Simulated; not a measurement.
# Screened interactions in KTiS2 (R-3m), part 2 of 2

Wanted: the parameters of a Hubbard-Kanamori model for KTiS2 (R-3m).

Non-magnetic LDA, then constrained RPA, plane waves, PAW.

So far: Starting point; LDA bands and orbital weights.

## (3) Constrained RPA: Ti t2g, bands v1 to c2, 6×6×6 mesh, medium accuracy

Constrained RPA screens the interaction with every transition except those inside the target bands, which a later many-body model would treat itself.

This step: constrained RPA on LDA, plane waves, PAW.

input.yaml

```yaml
crystal:
  lattice:
    - [3.34957724, 5.93939535, 3.34957724]
    - [3.34957724, 3.34957724, 5.93939535]
    - [5.93939535, 3.34957724, 3.34957724]
  atoms:
    - { symbol: K, position: [0.5, 0.5, 0.5] }
    - { symbol: Ti, position: [0.0, 0.0, 0.0] }
    - { symbol: S, position: [0.729474, 0.729474, 0.729474] }
    - { symbol: S, position: [0.270526, 0.270526, 0.270526] }
kpoints:
  mp_grid: { grid: [12, 12, 12] }
hamiltonian:
  xc: lda
scf:
  occupations: { method: gaussian, width: 0.08 }
  n_extra_bands: 19
  max_iter: 150
output:
  crpa:
    kmesh: [6, 6, 6]
    target_bands: [v1, c2]
    projections: [{ species: Ti, l: d, shell: 3, orbitals: [dxz, dyz, dxy] }]
  local_orbitals:
    kmesh: [6, 6, 6]
    orbitals: [{ species: Ti, l: d, shell: 3, orbitals: [dxz, dyz, dxy] }]
    window: { bands: [v1, c2] }
    seedname: lo
```

Run with:

```sh
> dft run input.yaml --threads 4 --pin off --max-ram 9216MiB --backend cpu --events-out ev --progress --plain --runs-dir out
```

Numbers of over 12 decimals in the logs are rounded to 6 here.

Log:

```text
[...]
Crystal: 4 atoms, lattice volume = 84.769 Å³
Basis set: ecut = 420 eV, 1669 PW (Γ)
Bands: 36, of which v1, the nominal top of the filled ones, is band 17 counted from 1 (16 counted from 0)
Symmetry: 12 space group operations
[...]
k-points: 189 of 1728
[...]
SCF iter   1: F=—  HF=-5691.339242 eV  |F-HF|=—  |Δ(HF+E_count)|=         —  Δρ=6.55e-3  dr2=3.67e-2  ethr=1.77e-3  ⟨swp⟩=5.2  Hψ=32029  notcnv=0  defer=1162
[...]
SCF iter   6: F=-5691.328065 eV  HF=-5691.328065 eV  |F-HF|=2.87e-9  |Δ(HF+E_count)|=   4.02e-7  Δρ=4.71e-6  dr2=1.51e-8  ethr=3.03e-10  ⟨swp⟩=7.7  Hψ=32494  notcnv=0
SCF 1 converged in 6 iterations: F = -5691.328065 eV  dr2 = 1.51e-8
[...]
NSCF: frozen V_eff on 35 k-points
[...]
cRPA screening: q 1/216
cRPA screening: q 2/216
cRPA screening: q 8/216 (q-point 3)
cRPA screening: q 14/216 (q-point 4)
cRPA screening: q 17/216 (q-point 8)
cRPA screening: q 23/216 (q-point 9)
cRPA screening: q 35/216 (q-point 10)
cRPA screening: q 47/216 (q-point 11)
cRPA screening: q 59/216 (q-point 12)
cRPA screening: q 65/216 (q-point 15)
cRPA screening: q 71/216 (q-point 16)
cRPA screening: q 83/216 (q-point 17)
cRPA screening: q 89/216 (q-point 22)
cRPA screening: q 92/216 (q-point 44)
cRPA screening: q 94/216 (q-point 45)
cRPA screening: q 100/216 (q-point 46)
cRPA screening: q 106/216 (q-point 47)
cRPA screening: q 112/216 (q-point 48)
cRPA screening: q 118/216 (q-point 51)
cRPA screening: q 124/216 (q-point 52)
cRPA screening: q 136/216 (q-point 53)
cRPA screening: q 148/216 (q-point 54)
cRPA screening: q 160/216 (q-point 58)
cRPA screening: q 166/216 (q-point 59)
cRPA screening: q 178/216 (q-point 60)
cRPA screening: q 184/216 (q-point 65)
cRPA screening: q 190/216 (q-point 87)
cRPA screening: q 192/216 (q-point 88)
cRPA screening: q 198/216 (q-point 89)
cRPA screening: q 204/216 (q-point 94)
cRPA screening: q 210/216 (q-point 95)
cRPA screening: q 216/216 (q-point 130)
SCF converged after 6 iterations
Free energy (F): -5691.328065 eV
[...]
Internal energy: -5691.316416 eV  (E = F + TS)
E sigma→0 (E₀):  -5691.322240 eV
Entropy (-TS):   -0.011649 eV (-2.912 meV/atom)
Fermi energy:    8.124994 eV
[...]
--- Band table (eV; the first three rows and the last of 189) ---
  k-point 0: bands = [... 13 lower, 6.0393, 6.7285, 6.7285, 8.0742, 8.0742, 8.3523, 10.1532, 10.3621, ... 15 higher]
  k-point 1: bands = [... 13 lower, 6.0982, 6.2460, 6.5366, 8.1330, 8.2510, 8.4556, 10.1481, 10.3332, ... 15 higher]
  k-point 2: bands = [... 13 lower, 5.3059, 6.1325, 6.1664, 8.0915, 8.5531, 8.7201, 9.8734, 10.2965, ... 15 higher]
  k-point 188: bands = [... 13 lower, 5.0429, 6.6358, 6.6358, 8.0834, 8.0834, 8.7226, 10.5366, 10.5882, ... 15 higher]
--- cRPA (band scheme, projected local orbitals): target bands 17..19 (1-based), 3 Wannier function(s), 6×6×6 mesh, 38 bands' worth read of 43 solved, ecut_chi 136.0 eV, v(q+G=0) probe_charge, pair densities all_electron ---
  χ-basis size per q: N_G = 292..326
  window electrons = 1.0000, filled by tetrahedron_uncorrected; constrained ε̄⁻¹(q = 0, 0) head = 0.159546; min gauge Gram eig = 0.7110
  Kanamori averages over each shell's own Wannier functions (sites counted from 0, functions from 1):
    Site 1, 3D, 3 of 5 d orbitals (Wannier functions 1, 2, 3; wannier90's mr 2, 3, 5):
      screened: U = 2.4517 eV, U' = 1.7671 eV, J = 0.3308 eV
      screened, to within: U = 5.8e-3 eV, U' = 5.8e-3 eV, J = 5.8e-4 eV
      bare: V = 13.2138 eV, V' = 12.2705 eV, J = 0.4500 eV
  Hermiticity witness max|P − P†| over intra, direct and exchange elements: 1.78e-15 eV (screened), 6.69e-25 eV (bare)
  Reality witness max|Im| over intra, direct and exchange elements: 9.62e-21 eV (screened), 7.62e-20 eV (bare)
```

Elapsed: 13 min, on 4 threads of Arm Neoverse V2, shared host; peak memory 1 GiB.

This step gave:

```
U                                                 : 2.452 eV
U prime (inter-orbital)                           : 1.767 eV
J                                                 : 0.3308 eV
bare V                                            : 13.21 eV
bare J                                            : 0.4500 eV
stated bound on U                                 : 0.005732 eV
U over bare V                                     : 0.1855
electrons in the window                           : 1.0000
head of the constrained inverse dielectric matrix : 0.1595
least eigenvalue of the projection's overlap      : 0.7110
target functions                                  : 3
bands in the sums                                 : 38
r.m.s. miss of the model bands                    : 0.01367 eV
width of the target bands                         : 1.548 eV
weight of the projected orbitals in the window    : 0.8698
```

On the Ti t2g shell, screening brings the on-site interaction from 13.2 eV down to U = 2.45 eV.

Kanamori averages over each shell's functions. Crpa shells, by row:

```csv
site,element,shell,orbitals,U (eV),U' (eV),J (eV),bare V (eV),bare V' (eV),bare J (eV),bound on U (eV)
2,Ti,3D,3,2.452,1.767,0.3308,13.21,12.27,0.45,0.005732
```

Density-density elements U_iijj, eV. U matrix, by row:

```csv
orbital,Ti2 dxz,Ti2 dyz,Ti2 dxy
Ti2 dxz,2.452,1.767,1.767
Ti2 dyz,1.767,2.452,1.767
Ti2 dxy,1.767,1.767,2.452
```

Exchange elements U_ijji, eV. J matrix, by row:

```csv
orbital,Ti2 dxz,Ti2 dyz,Ti2 dxy
Ti2 dxz,-,0.331,0.331
Ti2 dyz,0.331,-,0.331
Ti2 dxy,0.331,0.331,-
```

Projected local orbitals of the target window. The electronic bands at the labelled points (eV, zero at the Fermi level; # counts the bands kept):

```csv
point,#1,#2,#3
Γ,-0.05,-0.05,0.23
halfway,-0.05,-0.05,0.45
T,-0.04,-0.04,0.60
halfway,0.16,0.33,0.97
H2,0.32,0.77,0.78
jump to H0,0.32,0.77,0.78
halfway,0.17,0.73,0.83
L,-0.33,0.72,0.94
halfway,-0.13,0.65,0.87
Γ,-0.05,-0.05,0.23
halfway,0.18,0.56,0.92
S0,0.32,0.77,0.78
jump to S2,0.32,0.77,0.78
halfway,-0.08,0.72,0.86
F,-0.57,0.71,0.94
halfway,-0.11,0.64,0.81
Γ,-0.05,-0.05,0.23
```

The same for Kohn-Sham, solved directly:

```csv
point,#1,#2,#3
Γ,-0.05,-0.05,0.23
T,-0.04,-0.04,0.60
H2,0.32,0.76,0.78
H0,0.32,0.76,0.78
L,-0.33,0.72,0.94
Γ,-0.05,-0.05,0.23
S0,0.32,0.77,0.78
S2,0.32,0.77,0.78
F,-0.57,0.71,0.94
Γ,-0.05,-0.05,0.23
```

The first set of electronic bands as a text plot (rows in eV; labels by their first letter):

```
    1.0 |        **          *****                    ****
    0.9 |       *  *       **     *         **       *    **
    0.8 |           **   **                *  *    **       *
    0.8 |      *      *****                   ******
    0.7 |             *    ******* *      *  *      ******** *
    0.6 |     *      *            *                         *
    0.6 |   **                     *        *
    0.5 |  *        *               *                        **
    0.4 |          *                     * *
    0.4 | *                         *                         **
    0.3 |         *   ****                    *****
    0.2 |*       *   *               **** *  *                  *
    0.2 |       *****     *               ***      *           *
    0.1 |      *                         *
    0.0 |     **                       ***
    0.0 | *****                     ** **                    ****
   -0.1 |*                 *       *  *             *       *
   -0.1 |                         *
   -0.2 |                   *    *                         *
   -0.3 |                      **
   -0.3 |                    **                      *    *
   -0.4 |
   -0.5 |                                                *
   -0.5 |                                             ***
         Γ   T        H|H    L        Γ         S|S    F        Γ
```

Onsite levels, by row:

```csv
orbital,level less Fermi level (eV)
Ti2 dxz,0.4731
Ti2 dyz,0.4731
Ti2 dxy,0.4731
```

Largest distinct elements between sites. Hoppings, by row:

```csv
from,to,cell,distance (Å),t (eV)
Ti2 dyz,Ti2 dyz,1 -1 0,3.663,-0.2321
Ti2 dxz,Ti2 dxz,0 2 -2,7.325,-0.0747
Ti2 dxy,Ti2 dxy,1 -1 0,3.663,0.0709
Ti2 dxy,Ti2 dxz,1 -1 0,3.663,0.0704
Ti2 dyz,Ti2 dxy,-2 1 1,6.344,-0.0256
Ti2 dxz,Ti2 dxz,1 -1 -1,8.434,-0.0224
Ti2 dxz,Ti2 dxz,0 3 -3,10.99,-0.0125
Ti2 dxy,Ti2 dxy,-2 1 0,9.195,-0.012
Ti2 dxy,Ti2 dxz,0 0 1,7.597,-0.0105
Ti2 dyz,Ti2 dxz,2 0 -2,7.325,-0.0095
Ti2 dyz,Ti2 dxz,0 -1 1,3.663,0.0087
Ti2 dyz,Ti2 dxy,-2 2 0,7.325,0.008
```

## (4) What came out

```
Ti t2g : U 2.45 eV, U′ 1.77 eV, J 0.33 eV, bare V 13.2 eV
method : constrained RPA on non-magnetic LDA, 6×6×6 mesh, static
```

**Reading.** For Ti t2g, screening cuts the on-site interaction from 13.21 eV to 2.45 eV (19 %), while J goes only from 0.45 eV to 0.33 eV: the monopole is screened far more than the multipoles. U − 2J differs from U′ by +0.02 eV, so the Kanamori relation holds well. U is 1.6 times the width of the target bands. The parent state is non-magnetic and the interaction static (zero frequency); U depends on the window and the orbitals, so it belongs to this model alone. The bands cross the Fermi level under this constraint, which need not be the crystal's state: magnetic order, correlation or a lattice distortion may open a gap.

[Paths, hosts, dates, memory and timing lines, banners, echoed tables and standing remarks are left out of the program output.]

[Logs are printed without paths, hosts, clocks, repeated set-up lines and the standing remarks that a program may print on its own settings, such as how far it seeks lower states.]

[Runs of the session that timed out or met a known fault of the program may be left out.]

[Hosts, paths, dates, database ids (printed as entryN), source tags and the programs' standing remarks are cut or masked in the printed files.]
